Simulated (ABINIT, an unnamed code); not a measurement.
# CaS (Oldhamite): G0W0 on several meshes in ABINIT, part 2 of 2

Wanted: mesh dependence and cost of G0W0 for CaS (Oldhamite).

ABINIT 10.8.3; PBE and many-body steps on it, plane waves. Known limits of the many-body steps: not at the basis limit; coarse k mesh.

So far. Step 4 (6×6×6): The gap on the mesh goes from 2.35 eV to 4.31 eV, a correction of +1.95 eV. Step 5 (Empty states on the mesh, 4×4×4 mesh, 356 bands): On this mesh the gap is 2.353 eV.

The database entry behind the starting cell differs from later determinations by our own check (0.1 to 0.3 % short, probably kX units), so it need not match the best structure at ambient conditions.

## (6) Screening, 4×4×4 mesh, 348 bands, screening to 283 eV

This step: RPA screening on PBE, plane waves, norm-conserving pseudopotentials.

run.abi reads:

```
acell 3*1.0 Angstrom
rprim 
  -0.000000000000 2.843000000000 2.843000000000
  2.843000000000 0.000000000000 2.843000000000
  2.843000000000 2.843000000000 0.000000000000
ntypat 2
znucl 20 16
natom 2
typat 1 2
xred 
  0.000000000000 0.000000000000 0.000000000000
  0.500000000000 0.500000000000 0.500000000000
pp_dirpath "pseudos"
pseudos "Ca.upf, S.upf"
ecut 28
ngkpt 4 4 4
nshiftk 1
shiftk 0 0 0
kptopt 1
chksymbreak 0
istwfk *1
occopt 1
irdwfk 1
optdriver 3
nband 348
ecuteps 10.4
inclvkb 2
awtr 1
symchi 1
indata_prefix "in"
outdata_prefix "out"
tmpdata_prefix "tmp"
```

Command:

```bash
OMP_NUM_THREADS=1 mpirun -n 4 abinit run.abi > log
```

What it wrote:

```text
.Version 10.8.3 of ABINIT. v10.8.2 released Aug 2026.

 Symmetries : space group Fm -3 m (#225); Bravais cF (face-center cubic)
[... echo of the input left out ...]
== DATASET  1 ==================================================================
-   mpi_nproc: 4, omp_nthreads: 1 (-1 if OMP is not activated)

--- !DatasetInfo
iteration_state: {dtset: 1, }
dimensions: {natom: 2, nkpt: 8, mband: 348, nsppol: 1, nspinor: 1, nspden: 1, mpw: 2209, }
cutoff_energies: {ecut:  28.0, pawecutdg:  -1.0, }
electrons: {nelect:   1.60000000E+01, charge:   0.00000000E+00, occopt:   1.00000000E+00, tsmear:   1.00000000E-02, }

 SCREENING: Calculation of the susceptibility and dielectric matrices

 Based on a program developped by R.W. Godby, V. Olevano, G. Onida, and L. Reining.
 Incorporated in ABINIT by V. Olevano, G.-M. Rignanese, and M. Torrent.
.Using double precision arithmetic ; gwpc =  8

[... cell and pseudopotentials left out ...]
--------------------------------------------------------------------------------

 ==== K-mesh for the wavefunctions ====
 Number of points in the irreducible wedge :     8
[... list of points left out ...]
 Together with 48 symmetry operations and time-reversal symmetry
 yields    64 points in the full Brillouin Zone.

 ==== Q-mesh for the screening function ====
 Number of points in the irreducible wedge :     8
[... list of points left out ...]
 Together with 48 symmetry operations and time-reversal symmetry
 yields    64 points in the full Brillouin Zone.

 setmesh: FFT mesh size selected  =    30x   30x   30
          total number of points  =        27000

 vcoul_init : cutoff-mode = AUXILIARY_FUNCTION
 q-points for optical limit:   1
     1)      0.000010    0.000020    0.000030

- screening: taking advantage of time-reversal symmetry
- Maximum band index for partially occupied states nbvw = 8
- Remaining bands to be divided among processors   nbcw = 340
- Number of bands treated by each node ~85

 Number of electrons calculated from density =   16.0000; Expected =   16.0000
 average of density, n =  0.051590
 r_s =    1.6664
 omega_plasma =   21.9097 [eV]

 calculating chi0 at frequencies [eV] :
  1    0.000000E+00    0.000000E+00
  2    0.000000E+00    2.190973E+01

--------------------------------------------------------------------------------
  q-point number  1        q = ( 0.000000, 0.000000, 0.000000) [r.l.u.]
--------------------------------------------------------------------------------
[... chi0 elements left out ...]
 For q-point:  0.000010 0.000020 0.000030
  dielectric constant =   5.0392
  dielectric constant without local fields =   5.9051

  Average fulfillment of the sum rule on Im[epsilon] for q-point    1 :     87.51  [%]
[... wings left out ...]
  q-point number  2        q = ( 0.250000, 0.000000, 0.000000) [r.l.u.]
--------------------------------------------------------------------------------
[... chi0 elements left out ...]
  Average fulfillment of the sum rule on Im[epsilon] for q-point    2 :     88.15  [%]

 [... 6 further q-points ...]
```

This step gave:

```
ε∞ with local fields, on this mesh, along the program's q direction : 5.039
the same without local fields                                       : 5.905
plasma frequency                                                    : 21.91 eV
plane waves in the screening matrix                                 : 531
```

## (7) 4×4×4

This step: G0W0 on PBE, plane waves, norm-conserving pseudopotentials.

run.abi: that of step 6 with these lines changed.

```diff
@@ -23,8 +23,17 @@
 irdwfk 1
-optdriver 3
+optdriver 4
 nband 348
+gwcalctyp 0
+ecutsigx 28
+symsigma 1
+nkptgw 2
+kptgw 
+  0.0000000000 0.0000000000 0.0000000000
+  0.5000000000 0.5000000000 0.0000000000
+bdgw 
+  6 11
+  7 10
 ecuteps 10.4
-inclvkb 2
-awtr 1
-symchi 1
+irdscr 1
+ppmodel 1
 indata_prefix "in"
```

What it wrote:

```text
.Version 10.8.3 of ABINIT. v10.8.2 released Aug 2026.

 Symmetries : space group Fm -3 m (#225); Bravais cF (face-center cubic)
[... echo of the input left out ...]
== DATASET  1 ==================================================================
-   mpi_nproc: 4, omp_nthreads: 1 (-1 if OMP is not activated)

--- !DatasetInfo
iteration_state: {dtset: 1, }
dimensions: {natom: 2, nkpt: 8, mband: 348, nsppol: 1, nspinor: 1, nspden: 1, mpw: 2209, }
cutoff_energies: {ecut:  28.0, pawecutdg:  -1.0, }
electrons: {nelect:   1.60000000E+01, charge:   0.00000000E+00, occopt:   1.00000000E+00, tsmear:   1.00000000E-02, }

 SIGMA: Calculation of the GW corrections

 Based on a program developped by R.W. Godby, V. Olevano, G. Onida, and L. Reining.
 Incorporated in ABINIT by V. Olevano, G.-M. Rignanese, and M. Torrent.
.Using double precision arithmetic ; gwpc =  8

[... cell and pseudopotentials left out ...]
--------------------------------------------------------------------------------

 ==== K-mesh for the wavefunctions ====
 Number of points in the irreducible wedge :     8
[... list of points left out ...]
 Together with 48 symmetry operations and time-reversal symmetry
 yields    64 points in the full Brillouin Zone.

 ==== Q-mesh for screening function ====
 Number of points in the irreducible wedge :     8
[... list of points left out ...]
 Together with 48 symmetry operations and time-reversal symmetry
 yields    64 points in the full Brillouin Zone.

 vcoul_init : cutoff-mode = AUXILIARY_FUNCTION
 q-points for optical limit:   1
     1)      0.000010    0.000020    0.000030
 setmesh: FFT mesh size selected  =    40x   40x   40
          total number of points  =        64000

 Number of electrons calculated from density =   16.0000; Expected =   16.0000
[...]
number of omega for Sigma on real axis              0
 max omega for Sigma on real axis  [eV]           0.00
 zcut for avoiding poles [eV]                     0.10

 EPSILON^-1 parameters (SCR file):
 dimension of the eps^-1 matrix on file            531
 dimension of the eps^-1 matrix used               531
 number of plane-waves for wavefunctions          2133
 number of bands                                   348
 number of q-points in IBZ                           8
 number of frequencies                               2
 number of real frequencies                          1
 number of imag frequencies                          1

 matrix elements of self-energy operator (all in [eV])

 Perturbative Calculation

--- !SelfEnergy_ee
iteration_state: {dtset: 1, }
kpoint     : [   0.000,    0.000,    0.000, ]
spin       : 1
KS_gap     :    4.163
QP_gap     :    6.552
Delta_QP_KS:    2.389
data: !SigmaeeData |
     Band     E0 <VxcDFT>   SigX SigC(E0)      Z dSigC/dE  Sig(E)    E-E0       E
        6   4.216 -13.125 -16.180   1.467   0.782  -0.279 -14.366  -1.241   2.974
        7   4.216 -13.125 -16.180   1.467   0.782  -0.279 -14.366  -1.241   2.974
        8   4.216 -13.125 -16.180   1.467   0.782  -0.279 -14.366  -1.241   2.974
[...]
--- !SelfEnergy_ee
iteration_state: {dtset: 1, }
kpoint     : [   0.500,    0.500,    0.000, ]
spin       : 1
KS_gap     :    3.162
QP_gap     :    5.175
Delta_QP_KS:    2.013
data: !SigmaeeData |
     Band     E0 <VxcDFT>   SigX SigC(E0)      Z dSigC/dE  Sig(E)    E-E0       E
[...]
9   6.569 -10.200  -5.414  -3.935   0.818  -0.223  -9.504   0.696   7.265
       10   9.816 -15.059  -8.130  -4.912   0.800  -0.251 -13.446   1.613  11.429

== END DATASET(S) ==============================================================
================================================================================

 -outvars: echo values of variables after computation  --------
           etotal      0.0000000000E+00
            nband         348
             nkpt           8
          spgroup         225
 [... the other variables as echoed above ...]

 Calculation completed.
```

Numbers from this step:

```yaml
g0w0_gap_on_the_points_computed: 4.291 eV
starting_gap_on_the_mesh: 2.353 eV
k_of_the_valence_top: 0, 0, 0
k_of_the_conduction_bottom: 0.5, 0.5, 0
z_at_the_valence_top: 0.782
z_at_the_conduction_bottom: 0.818
least_direct_g0w0_gap_on_the_computed_points: 5.176 eV
```

Against G0W0 in ABINIT (6×6×6 mesh, 348 bands, screening to 283 eV, Godby-Needs plasmon pole), the gap moves by −0.017 eV.

## (8) Side by side

| run | mesh | bands | screening cutoff (eV) | DFT gap (eV) | gap on the mesh (eV) | direct (eV) | ε∞ used |
| --- | --- | --- | --- | --- | --- | --- | --- |
| 6×6×6 | 6×6×6 | 348 | 283 | 2.353 | 4.308 | 5.196 | 4.70 |
| 4×4×4 | 4×4×4 | 348 | 283 | 2.353 | 4.291 | 5.176 | 5.04 |

## (9) Outcome

```yaml
6x6x6: 4.308 eV
4x4x4: 4.291 eV
known_limits: not at the basis limit; coarse k mesh
```

4×4×4: −0.017 eV against 6×6×6. Bands and cutoff are finite, so the gap is not at the basis limit. The miss can reach some tenths of an eV and take either sign; the mesh is an error of its own. In the G0W0 runs levels were corrected at 2 k points alone, so a gap called «on the mesh» is the least over those, and an edge elsewhere would be missed.

[Paths, hosts, dates, memory and timing lines, banners, echoed tables and standing remarks are left out of the program output.]

[Logs are printed without paths, hosts, clocks, repeated set-up lines and the standing remarks that a program may print on its own settings, such as how far it seeks lower states.]

[Runs of the session that timed out or met a known fault of the program may be left out.]

[Hosts, paths, dates, database ids (printed as entryN), source tags and the programs' standing remarks are cut or masked in the printed files.]

[G0W0 gaps are taken among the corrected bands and points alone; a level outside them can change the order at an edge.]

[Where the unnamed code stands beside ABINIT at settings called matched, ABINIT's density can come from a denser mesh and the files from another edition; pairs whose starting gaps differed by over 0.03 eV were left out, so agreement reads better than it is.]
